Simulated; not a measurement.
# λ, α²F and ρ(T) of LaNiC2 (Amm2)

The plan: relax LaNiC2 (Amm2), check its phonons, and, if the lattice is stable, compute its Eliashberg function and ρ(T).

Main program and level: unnamed code; DFT PBEsol, scalar-relativistic, plane waves, PAW.

**What experiment says.**

“Evidence for two-gap superconductivity in the non-centrosymmetric compound LaNiC2” (2012, arxiv:1208.1596) reports for LaNiC2, by specific heat (annealed arc-melted polycrystal): Sommerfeld coefficient γ (normal-state electronic specific heat coefficient, fit 3.5-20 K) 7.7 mJ/(mol K²).

## 1. The starting structure

Symmetry: Amm2, No. 38, orthorhombic system. Conventional cell: a = 3.997 Å, b = 4.539 Å, c = 6.119 Å, α = 90.00°, β = 90.00°, γ = 90.00°. La has 8 C at 2.80 to 2.83 Å and 6 Ni at 3.10 to 3.11 Å nearest. Ni has 4 C at 1.97 to 2.02 Å and 6 La at 3.10 to 3.11 Å nearest. Nearest to C lie 1 C at 1.36 Å and 2 Ni at 1.97 to 2.02 Å and 4 La at 2.80 to 2.83 Å. Farther neighbours are not listed.

## 2. Relaxation

The structure is brought to rest under this functional.

Contents of input.yaml:

```yaml
crystal:
  lattice:
    - [3.99680262, 0.0, 0.0]
    - [0.0, 2.26940313, 3.0597332]
    - [0.0, -2.26940313, 3.0597332]
  atoms:
    - { symbol: La, position: [0.0, 0.00053969, 0.00053969] }
    - { symbol: Ni, position: [0.5, 0.61157844, 0.61157844] }
    - { symbol: C, position: [0.5, 0.45107842, 0.15180245] }
    - { symbol: C, position: [0.5, 0.15180245, 0.45107842] }
kpoints:
  mp_grid: { grid: [8, 8, 8] }
hamiltonian:
  xc: pbesol
scf:
  occupations: { method: gaussian, width: 0.1 }
output:
  forces: true
  stress: true
  eigenvalues: true
relax:
  adjacent_minimum: "off"
  f_tol: 0.005
  max_steps: 80
  cell: { stress_tol: 0.05 }
```

Started as:

```
$ dft run input.yaml --threads 16 --pin off --max-ram 61440MiB --backend cuda --events-out ev --progress --plain --runs-dir out
```

Numbers of over 12 decimals in the logs are rounded to 6 here.

Output:

```text
Engine: dft, aarch64-unknown-linux-gnu
Pseudopotentials: kind: paw
Pseudopotential: La, paw, valence charge 11, recommended cutoff 420 eV (normal), La.paw
Pseudopotential: Ni, paw, valence charge 18, recommended cutoff 420 eV (normal), Ni.paw
Pseudopotential: C, paw, valence charge 4, recommended cutoff 420 eV (normal), C.paw
Functional definition: PBEsol
  exchange = pbesol_x
  correlation = pbesol_c
[...]
Crystal: 4 atoms, lattice volume = 55.506 Å³
Basis set: ecut = 420 eV, 1109 PW (Γ), exchange–correlation on 54×54×54 points (8 copies of the dense FFT grid, shifted against one another)
Bands: 23, of which v1, the nominal top of the filled ones, is band 19 counted from 1 (18 counted from 0)
Symmetry: 4 space group operations
Space group: Amm2 (ITA 38), of the structure as read, at distance tolerance 3.8e-5 Å
k-points: 105 of 512 (time reversal used)
Non-local potential: La, projectors of the file, l = 0: 3, l = 1: 2, l = 2: 2, l = 3: 3
Non-local potential: Ni, projectors of the file, l = 0: 3, l = 1: 2, l = 2: 3, l = 3: 1
Non-local potential: C, projectors of the file, l = 0: 2, l = 1: 2, l = 2: 1
PAW form: soft (Blöchl's): semilocal exchange-correlation on the pseudo side does not see the compensation charge
PAW frozen core: La, regenerated for the run's functional, and the local potential with it (the file was generated under x = pbe(κ = 0.804, μ = 0.219515), c = pbe(β = 0.066725))
PAW frozen core: Ni, regenerated for the run's functional, and the local potential with it (the file was generated under x = pbe(κ = 0.804, μ = 0.219515), c = pbe(β = 0.066725))
PAW frozen core: C, regenerated for the run's functional, and the local potential with it (the file was generated under x = pbe(κ = 0.804, μ = 0.219515), c = pbe(β = 0.066725))
PAW one-centre angular grid: La, 590 points (default); XC on 64 Gauss nodes
PAW one-centre angular grid: Ni, 590 points (default); XC on 64 Gauss nodes
PAW one-centre angular grid: C, 110 points (default); XC on 64 Gauss nodes
Initial density: superposition of atomic densities (neutral atoms: chi_scale 0, normalization atom), corrected by the library's trained network
Initial wavefunctions: pseudopotential atomic-orbital guess
[...]
Functional: x = pbesol(κ = 0.804, μ = 0.123457), c = pbesol(β = 0.046)
SCF iter   1: F=—  HF=-12460.802601 eV  |F-HF|=—  |Δ(HF+E_count)|=         —  Δρ=2.30e-2  dr2=2.25e-1  ethr=1.77e-3  ⟨swp⟩=4.9  Hψ=9546  notcnv=0
preconditioner: auto → Kerker (q_TF=auto, 2.550 Å⁻¹)  [metal: Δε(μ)=0.018 eV  Ē_g=8.933 eV  σ=0.100 eV  W_gap=0.10  n_scr=16 (ndim 8)  ℏωp=25.9 eV  f_vac=0.000  D(μ)=2.07/eV (n_scr^D=20)]
SCF iter   2: F=—  HF=-12460.778266 eV  |F-HF|=—  |Δ(HF+E_count)|=   2.43e-2  Δρ=3.87e-3  dr2=1.07e-2  ethr=6.08e-4  ⟨swp⟩=2.3  Hψ=4111  notcnv=0
[...]
SCF iter   7: F=-12460.776029 eV  HF=-12460.776029 eV  |F-HF|=5.55e-8  |Δ(HF+E_count)|=   6.54e-8  Δρ=1.11e-5  dr2=8.70e-8  ethr=2.70e-10  ⟨swp⟩=5.1  Hψ=13402  notcnv=0
SCF 1 converged in 7 iterations: F = -12460.776029 eV  dr2 = 8.70e-8
  greatest PAW one-centre occupation: 1.001 electrons in one spin orbital (limit 2), on the Ni atom at site 1 (counted from 0), in its partial waves of l = 1
relax step   1: F+E_penalty+E_count = -12460.77602872 eV  Δ(F+E_penalty+E_count) = +0.000e0 eV  max|allowed force component| = 2.384e-1 eV/Å  Δτ_max = 0.0000 Å  P = -3.681 GPa  Ω = 55.506 Å³  (7 SCF iters, dr2 threshold 1.00e-7 eV, accepted)
[...]
Crystal: 4 atoms, lattice volume = 52.227 Å³
Basis set: ecut = 420 eV, 1001 PW (Γ), exchange–correlation on 54×54×54 points (8 copies of the dense FFT grid, shifted against one another)
[...]
iter 1 solved again at ethr=3.55e-4 eV; its pass at ethr=3.10e-3 eV (dr2=1.31e-1 eV) is discarded
SCF iter   1: F=—  HF=-12460.771508 eV  |F-HF|=—  |Δ(HF+E_count)|=         —  Δρ=1.69e-2  dr2=1.29e-1  ethr=3.55e-4  ⟨swp⟩=1.0  Hψ=19594  notcnv=0
preconditioner: auto → Kerker (q_TF=auto, 2.576 Å⁻¹)  [metal: Δε(μ)=0.010 eV  Ē_g=9.203 eV  σ=0.100 eV  W_gap=0.06  n_scr=16 (ndim 8)  ℏωp=26.7 eV  f_vac=0.000  D(μ)=2.34/eV (n_scr^D=22)]
[...]
SCF 2 converged in 7 iterations: F = -12460.754027 eV  dr2 = 2.67e-7
[...]
SCF 3 converged in 11 iterations: F = -12460.796455 eV  dr2 = 8.21e-12
[...]
SCF 4 converged in 6 iterations: F = -12460.799103 eV  dr2 = 1.43e-8
[...]
SCF 5 converged in 6 iterations: F = -12460.799318 eV  dr2 = 7.19e-8
[...]
SCF 6 converged in 6 iterations: F = -12460.799585 eV  dr2 = 4.94e-9
[...]
SCF 7 converged in 6 iterations: F = -12460.799597 eV  dr2 = 3.14e-11
[...]
SCF iter   3: F=—  HF=-12460.797774 eV  |F-HF|=—  |Δ(HF+E_count)|=   3.17e-7  Δρ=9.13e-6  dr2=2.15e-8  ethr=5.36e-10  ⟨swp⟩=2.0  Hψ=3509  notcnv=0
SCF iter   4: F=—  HF=-12460.797774 eV  |F-HF|=—  |Δ(HF+E_count)|=  9.48e-10  Δρ=1.49e-6  dr2=5.18e-10  ethr=5.82e-11  ⟨swp⟩=2.0  Hψ=3297  notcnv=0
iter 5 did not close the SCF: its close was put off for the readings that it lacked (scf_convergence_deferred on its scf_iter line)
SCF iter   5: F=-12460.797774 eV  HF=-12460.797774 eV  |F-HF|=7.28e-12  |Δ(HF+E_count)|=  8.57e-10  Δρ=2.57e-7  dr2=2.28e-11  ethr=1.40e-12  ⟨swp⟩=2.0  Hψ=4132  notcnv=0
SCF iter   6: F=-12460.797774 eV  HF=-12460.797774 eV  |F-HF|=3.64e-12  |Δ(HF+E_count)|=    0.00e0  Δρ=1.14e-7  dr2=6.46e-12  ethr=1.00e-12  ⟨swp⟩=4.0  Hψ=9838  notcnv=0
SCF 8 converged in 6 iterations: F = -12460.797774 eV  dr2 = 6.46e-12
relax step   8: F+E_penalty+E_count = -12460.79777370 eV  Δ(F+E_penalty+E_count) = +1.823e-3 eV  max|allowed force component| = 3.546e-3 eV/Å  Δτ_max = 0.0000 Å  P = -0.035 GPa  Ω = 53.946 Å³  stress off target by 4.60e-2 GPa  SCF on the basis re-selected at this cell (its energy is not comparable with the rows above)  (6 SCF iters)
basis re-selected at this cell: Δ(F+E_penalty+E_count) = +1.823e-3 eV, ΔP = -0.042 GPa vs the last step (what re-selecting the basis moved, of the pressure what is left beyond the Pulay correction that the steps carried, after the strain that the cell walked since its last selection, with what the two solves' SCF thresholds leave and, on support functions, any second-order correction that the steps lacked; it is no m [...]
SCF converged after 6 iterations
Free energy (F): -12460.797774 eV
Harris-Foulkes:  -12460.797774 eV  (|F-HF|=3.64e-12)
Internal energy: -12460.786860 eV  (E = F + TS)
E sigma→0 (E₀):  -12460.792317 eV
Entropy (-TS):   -0.010914 eV (-2.728 meV/atom)
Fermi energy:    14.074229 eV
--- Per-component energies (eV) ---
  E_band       = -334.685447
  E_kinetic    = 654.132109
  E_local      = -5222.763529  (includes V_loc(G=0)·N_el)
  E_nonlocal   = 785.315517
  E_hartree    = 2211.798519
  E_xc         = -319.938644
  E_vxc        = -377.492430  (∫ρ·V_xc dr)
  E_paw        = -7111.764873  (= ΣΔE_a)
  E_vpaw       = -597.474826  (= ΣTr[D̂ρ^β])
  E_aug_tail   = 0.000464  (compensation charges beyond the density's cutoff)
  E_ewald      = -3457.975424
  E_core_change = 0.408999  (= ΣΔE_core)
  E_smearing   = -0.010914  (= −TS)
  E_closure    = 0.000000  (closes the sum)
  Σ components = -12460.797774   (vs F -12460.797774, Δ=0.00e0)
--- Forces (eV/Å), atoms counted from 1 ---
  atom   1  La    -0.00000000     0.00000000     0.00024362
  atom   2  Ni     0.00000000    -0.00000000     0.00173678
  atom   3  C     -0.00000000     0.00354625    -0.00099014
  atom   4  C      0.00000000    -0.00354625    -0.00099014
  max |Σ_I F_I| component: 1.32e-7 eV/Å
--- Stress (GPa, compression-positive) ---
       -0.046015       0.000000       0.000000
        0.000000      -0.024092      -0.000000
        0.000000      -0.000000      -0.033620
  P = ⅓ Tr σ = -0.0346 GPa (-0.346 kbar)
--- Band table (eV; the first three rows and the last of 105) ---
  k-point 0: bands = [... 15 lower, 11.7729, 12.2775, 13.0812, 14.4122, 14.5913, 14.9688, 16.2144, 16.6240]
  k-point 1: bands = [... 15 lower, 11.7732, 11.9951, 12.8893, 14.4218, 14.8938, 15.0091, 16.2654, 16.6317]
  k-point 2: bands = [... 15 lower, 11.4948, 11.8039, 12.7131, 14.3687, 15.0102, 15.4544, 16.3959, 16.6082]
  k-point 104: bands = [... 15 lower, 11.9611, 12.0571, 12.4389, 13.9505, 15.8764, 16.3884, 16.4925, 16.5183]
--- Relaxed structure (7 steps of the walk, 6 accepted, 1 SCFs on fresh bases) ---
  F+E_penalty+E_count = -12460.79777370 eV   max|allowed force component| = 3.546e-3 eV/Å   (the final SCF, on the basis selected at the relaxed cell)
  cell:  # Å, volume = 53.9456 Å³
    - [3.951134, 0.0, 0.0]
    - [0.0, 2.263033, 3.016567]
    - [0.0, -2.263033, 3.016567]
  atoms:
    - { symbol: La, position: [0, 0.00107357, 0.00107357] }
    - { symbol: Ni, position: [0.5, 0.611608, 0.611608] }
    - { symbol: C, position: [0.5, 0.451962, 0.150356] }
    - { symbol: C, position: [0.5, 0.150356, 0.451962] }
```

The job ended after 6.6 s (1 × NVIDIA GB200 with 16 threads of Arm Neoverse V2, shared host; peak memory 1.1 GiB; 23 s of CPU time).

This run has no spin polarisation, although Ni can carry a moment.

Relaxation path:

```
step  energy less that of the first step (eV)  largest force component (eV/Å)  pressure (GPa)  volume (Å³)
   1                                   0.0000                          0.2384           -3.68        55.51
   2                                   0.0220                          0.2543            4.51        52.23
   3                                  -0.0204                          0.1622           -0.70        54.22
   4                                  -0.0231                          0.0712            0.01        53.96
   5                                  -0.0233                          0.0613           -0.01        53.94
   6                                  -0.0236                          0.0068           -0.03        53.95
   7                                  -0.0236                          0.0031            0.01        53.95
  8*                                  -0.0217                          0.0035           -0.03        53.95
```

Relaxation steps marked * repeat the geometry before them on a plane-wave basis chosen anew for their cell, so energy and pressure can jump there. Relaxation step 2 was tried and not accepted.

The run keeps the 4 symmetry operations that it works with, so distortions that break them were not tested.

```
conventional cell, symmetrised  before  after  change
                         a (Å)   3.997  3.951  -1.1 %
                         b (Å)   4.539  4.526  -0.3 %
                         c (Å)   6.119  6.033  -1.4 %
              volume (Å³/atom)   13.88  13.49  -2.8 %
```

The relaxed structure:

```xyz
4
Lattice="3.9511 0.0000 0.0000 0.0000 2.2630 3.0166 0.0000 -2.2630 3.0166" Properties=species:S:1:pos:R:3 pbc="T T T"
La    0.0000    0.0000    0.0065
Ni    1.9756    0.0000    3.6899
C     1.9756    0.6825    1.8169
C     1.9756   -0.6825    1.8169
```

This step gave:

* pressure: -0.03458 GPa
* volume per atom: 13.49 Å³/atom
* metallic on mesh: yes
* gap on the k-mesh: 0 eV

The largest force is now 0.0035 eV/Å and the largest stress component 0.046 GPa.

## 3. Tight relaxation

Residual forces and stress shift phonon frequencies, so the cell is relaxed again, with tight thresholds and the mesh and smearing of this input.

Contents of input.yaml:

```yaml
crystal:
  lattice:
    - [3.9511337617, 0.0, 0.0]
    - [0.0, 2.2630331681, 3.0165674746]
    - [0.0, -2.2630331681, 3.0165674746]
  atoms:
    - { symbol: La, position: [0.0, 0.0010735654, 0.0010735654] }
    - { symbol: Ni, position: [0.5, 0.6116078388, 0.6116078388] }
    - { symbol: C, position: [0.5, 0.4519618398, 0.150355756] }
    - { symbol: C, position: [0.5, 0.150355756, 0.4519618398] }
kpoints:
  mp_grid: { grid: [8, 8, 8] }
hamiltonian:
  xc: pbesol
scf:
  occupations: { method: methfessel_paxton, width: 0.2 }
output:
  forces: true
  stress: true
  eigenvalues: true
relax:
  adjacent_minimum: "off"
  f_tol: 0.001
  max_steps: 60
  cell: { stress_tol: 0.01 }
```

Output:

```text
[the first part of the log is left out]
  E_aug_tail   = 0.000463  (compensation charges beyond the density's cutoff)
  E_ewald      = -3458.522677
  E_core_change = 0.408999  (= ΣΔE_core)
  E_smearing   = -0.003223  (= −TS)
  E_closure    = -0.000000  (closes the sum)
  Σ components = -12460.793128   (vs F -12460.793128, Δ=0.00e0)
--- Forces (eV/Å), atoms counted from 1 ---
  atom   1  La    -0.00000000     0.00000000     0.00007129
  atom   2  Ni     0.00000000    -0.00000000     0.00006111
[...]
P = ⅓ Tr σ = 0.0008 GPa (0.008 kbar)
--- Band table (eV; the first three rows and the last of 105) ---
[...]
--- Relaxed structure (7 steps of the walk, 5 accepted, 2 SCFs on fresh bases) ---
[...]
cell:  # Å, volume = 53.9258 Å³
    - [3.949909, 0.0, 0.0]
    - [0.0, 2.263611, 3.015626]
    - [0.0, -2.263611, 3.015626]
  atoms:
    - { symbol: La, position: [0.0, 0.00106076, 0.00106076] }
    - { symbol: Ni, position: [0.500000, 0.611629, 0.611629] }
    - { symbol: C, position: [0.500000, 0.451959, 0.150351] }
    - { symbol: C, position: [0.500000, 0.150351, 0.451959] }
```

Run time: 6.4 s. Hardware: 1 × NVIDIA GB200 with 16 threads; peak memory 1.2 GiB.

Little changed from the start: no atom moved by 0.005 Å and no cell edge by 0.1 %.

Numbers from this step:

```yaml
pressure: 8.43e-4 GPa
volume_per_atom: 13.48 Å³/atom
```

The largest force is now 1.9e-4 eV/Å and the largest stress component 0.0089 GPa, small enough for phonons.

(Continued in part 2 of 4.)

[Logs are printed without paths, hosts, clocks, repeated set-up lines and the standing remarks that a program may print on its own settings, such as how far it seeks lower states.]

[Hosts, paths, dates, database ids (printed as entryN), source tags and the programs' standing remarks are cut or masked in the printed files.]
